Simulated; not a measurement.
**Which way do the moments of EuMg2Sb2 point?**

Wanted: the anisotropy energy of EuMg2Sb2 on more than one mesh.

Program: an electronic-structure code. Level of theory: PBEsol with U = 6 eV on Eu f; plane-wave spin-polarised DFT, collinear, default PAW files, self-consistent single point. Results are calculated unless marked as measured.

This is a report of a sequence of runs, with most program output left out.

## 1. The starting structure

It takes space group P-3m1 (No. 164, trigonal). The conventional cell has a = 4.695 Å, b = 4.695 Å, c = 7.724 Å, α = 90.00°, β = 90.00°, γ = 120.00°. Eu has 6 Sb at 3.34 Å nearest. Mg has 4 Sb at 2.86 to 2.92 Å nearest. Nearest to Sb lie 4 Mg at 2.86 to 2.92 Å and 3 Eu at 3.34 Å. Farther neighbours are not listed.

## 2. The magnetic state

The anisotropy is taken about the ferromagnetic state from the start «ferro +», the lowest with moments of 2 typed orders that finished; other orders were not tried. Wavevectors q are in fractions of the reciprocal vectors of the smallest cell of the crystal, not of the conventional one.

Contents of input.yaml:

```yaml
crystal:
  lattice:
    - [4.695, 0.0, 0.0]
    - [-2.3475, 4.0659892708, 0.0]
    - [0.0, 0.0, 7.724]
  atoms:
    - { symbol: Eu, position: [0.0, 0.0, 0.0], spin: 7.0 }
    - { symbol: Mg, position: [0.3333333333, 0.6666666667, 0.6308] }
    - { symbol: Mg, position: [0.6666666667, 0.3333333333, 0.3692] }
    - { symbol: Sb, position: [0.6666666667, 0.3333333333, 0.7471] }
    - { symbol: Sb, position: [0.3333333333, 0.6666666667, 0.2529] }
magnetization:
  spin_polarized: true
kpoints:
  mp_grid: { grid: [8, 8, 6] }
hamiltonian:
  xc: pbesol
  hubbard: { sites: [{ species: Eu, l: f, u_eff: 6.0 }] }
scf:
  occupations: { method: fermi_dirac, width: 0.15 }
  lower_state_search: "off"
checkpoint:
  write: ground.run
  compress: false
  write_wavefunctions: false
  write_every: 100000
output:
  write_density: true
  write_potential: true
  elf: true
  volumetric_format: npy
```

Command:

```bash
> dft run input.yaml --threads 4 --pin off --max-ram 8192MiB --backend cpu --events-out ev --progress --plain --runs-dir out
```

It took 24 s on 4 threads of Arm Neoverse V2, shared host; peak memory 0.9 GiB; 80 s of CPU time.

Site moment by atom:

| atom | site moment (μB) |
| --- | --- |
| Eu1 | 6.94 |
| Mg2 | -0.01 |
| Mg3 | -0.01 |
| Sb4 | -0.02 |
| Sb5 | -0.02 |

## 3. Anisotropy on a 8×8×4 mesh

Without spin–orbit coupling the computed energy does not depend on the moments' direction. This run adds it in second variation and turns the moments along several directions.

input.yaml, the sections that differ from step 2:

```yaml
crystal:
  lattice:
    - [4.695, 0.0, 0.0]
    - [-2.3475, 4.0659892708, 0.0]
    - [0.0, 0.0, 7.724]
  atoms:
    - { symbol: Eu, position: [0.0, 0.0, 0.0], spin: 6.9 }
    - { symbol: Mg, position: [0.3333333333, 0.6666666667, 0.6308] }
    - { symbol: Mg, position: [0.6666666667, 0.3333333333, 0.3692] }
    - { symbol: Sb, position: [0.6666666667, 0.3333333333, 0.7471] }
    - { symbol: Sb, position: [0.3333333333, 0.6666666667, 0.2529] }
output:
  eigenstates:
    nscf_kmesh: { grid: [8, 8, 4] }
    top_band: c102
    magnetocrystalline_anisotropy: {}
checkpoint:
  read: ground.run
# magnetization, kpoints, hamiltonian, scf: as in step 2
```

Elapsed: 59 s, on 4 threads; peak memory 1.2 GiB.

Numbers from this step:

| Property | Result |
| --- | --- |
| free energy | -25308.2699 eV |
| gap by band count | 0.4439 eV |
| magnetization | 7.003 μB |
| symmetry operations | 12 |
| final state | ferromagnetic |
| electrons in the Hubbard shells | 6.992 electrons |
| kernel scale | 1.008 |
| Goldstone residual | 0.01695 |
| uniaxial constants K1, K2 | -0.06751, -0.003571 meV |
| K1, K2 by tetrahedra | -0.07728, -0.001716 meV |

Force theorem, second variation; meV a cell from the first direction. Anisotropy, by row:

| x | y | z | energy (meV) | energy tetrahedra (meV) | beyond first order (meV) | on atom Eu1 (meV) | on atom Mg2 (meV) | on atom Mg3 (meV) | on atom Sb4 (meV) | on atom Sb5 (meV) |
| --- | --- | --- | --- | --- | --- | --- | --- | --- | --- | --- |
| 0 | 0 | 1 | 0 | 0 | 0.1047 | 0 | 0 | 0 | 0 | 0 |
| 1 | 0 | 0 | -0.07108 | -0.079 | 0.1036 | -0.05869 | -1.16e-4 | -1.16e-4 | -0.005735 | -0.005735 |
| 0.866 | 0.5 | 0 | -0.07108 | -0.079 | 0.1036 | -0.0587 | -1.16e-4 | -1.16e-4 | -0.005737 | -0.005737 |
| 0.7071 | 0 | 0.7071 | -0.03465 | -0.03907 | 0.1032 | -0.02854 | -5.16e-5 | -5.16e-5 | -0.002676 | -0.002676 |
| 0.6124 | 0.3535 | 0.7071 | -0.03561 | -0.03961 | 0.1033 | -0.02955 | -5.42e-5 | -5.42e-5 | -0.002811 | -0.002811 |

Energies count from the first direction. A cell here is the cell of the run, with 5 atoms. «Beyond first order» is the run's estimate of what its approximation leaves out. The last columns give the parts found on single atoms, which need not add up to the whole.

The directions spread over 0.0711 meV a cell, the easiest of those tried, (0.87, 0.50, 0.00), lying 90° from the conventional c axis. The largest of the run's measures of uncertainty (scatter between sub-meshes where computed, gap between the sums, terms beyond first order) is 0.105 meV.

## 4. Anisotropy on a 14×14×8 mesh

Differences of this size are sensitive to the sampling, so the pass is repeated on another mesh.

Edit input.yaml of step 3 so:

```diff
@@ -23,3 +23,3 @@
   eigenstates:
-    nscf_kmesh: { grid: [8, 8, 4] }
+    nscf_kmesh: { grid: [14, 14, 8] }
     top_band: c102
```

Run time: 2.4 min. Hardware: 4 threads; peak memory 3.3 GiB.

Read from the output:

| Item | Value |
| --- | --- |
| free energy | -25308.2699 eV |
| gap by band count | 0.4439 eV |
| magnetization | 7.003 μB |
| symmetry operations | 12 |
| final state | ferromagnetic |
| electrons in the Hubbard shells | 6.992 electrons |
| kernel scale | 1.008 |
| Goldstone residual | 0.01693 |
| uniaxial constants K1, K2 | -0.07229, -0.003307 meV |
| K1, K2 by tetrahedra | -0.07834, -0.001762 meV |

Force theorem, second variation; meV a cell from the first direction. Anisotropy, by row:

| x | y | z | energy (meV) | energy tetrahedra (meV) | beyond first order (meV) | spread (meV) | spread tetrahedra (meV) | on atom Eu1 (meV) | on atom Mg2 (meV) | on atom Mg3 (meV) | on atom Sb4 (meV) | on atom Sb5 (meV) |
| --- | --- | --- | --- | --- | --- | --- | --- | --- | --- | --- | --- | --- |
| 0 | 0 | 1 | 0 | 0 | 0.1048 | 0 | 0 | 0 | 0 | 0 | 0 | 0 |
| 1 | 0 | 0 | -0.07559 | -0.08011 | 0.1037 | 0.009038 | 0.007398 | -0.06132 | -1.20e-4 | -1.20e-4 | -0.006398 | -0.006398 |
| 0.866 | 0.5 | 0 | -0.0756 | -0.0801 | 0.1037 | 0.009082 | 0.007412 | -0.06133 | -1.20e-4 | -1.20e-4 | -0.0064 | -0.0064 |
| 0.7071 | 0 | 0.7071 | -0.03697 | -0.03961 | 0.1032 | 0.004744 | 0.004825 | -0.02991 | -5.38e-5 | -5.38e-5 | -0.003013 | -0.003013 |
| 0.6124 | 0.3535 | 0.7071 | -0.03786 | -0.04015 | 0.1033 | 0.004752 | 0.003374 | -0.03086 | -5.64e-5 | -5.64e-5 | -0.003142 | -0.003142 |

The directions spread over 0.0756 meV a cell, the easiest of those tried, (0.87, 0.50, 0.00), lying 90° from the conventional c axis. The largest of the run's measures of uncertainty (scatter between sub-meshes where computed, gap between the sums, terms beyond first order) is 0.105 meV.

## 5. The meshes together

| mesh | range of energies (meV a cell) | easiest, from c (°) | time |
| --- | --- | --- | --- |
| 8×8×4 | 0.0711 | 90 | 59 s |
| 14×14×8 | 0.0756 | 90 | 2.4 min |

## 6. What came out

```yaml
spread_of_the_directions_energies: 0.0756 meV a cell
largest_measure_of_uncertainty: 0.105 meV
```

What this shows: The easy direction is not determined: the directions spread over 0.0756 meV a cell, while its error estimate, its scatter between sub-meshes or the gap between its two sums reaches 0.105 meV. Between the last two meshes the direction of the smeared sum stays and the size goes from 0.0711 to 0.0756 meV.

To bear in mind: The dipole–dipole energy is not included. The cell is a database entry; whether it is the phase that this substance takes at low temperature was not checked, so the results belong to this structure alone. The program's own search for lower states was off in the run that this rests on. The 4f shell is half filled, so it carries no orbital moment to first order.

[Logs and program files are shortened in this print: banners, set-up blocks, solver, clock and traceback lines can be left out without a mark of their own.]

[Logs are printed without paths, hosts, clocks, repeated set-up lines and the standing remarks that a program may print on its own settings, such as how far it seeks lower states.]

[Hosts, paths, dates, database ids (printed as entryN), source tags and the programs' standing remarks are cut or masked in the printed files.]

[Where a cell is said to come from a database of computed structures, the database is the Materials Project.]
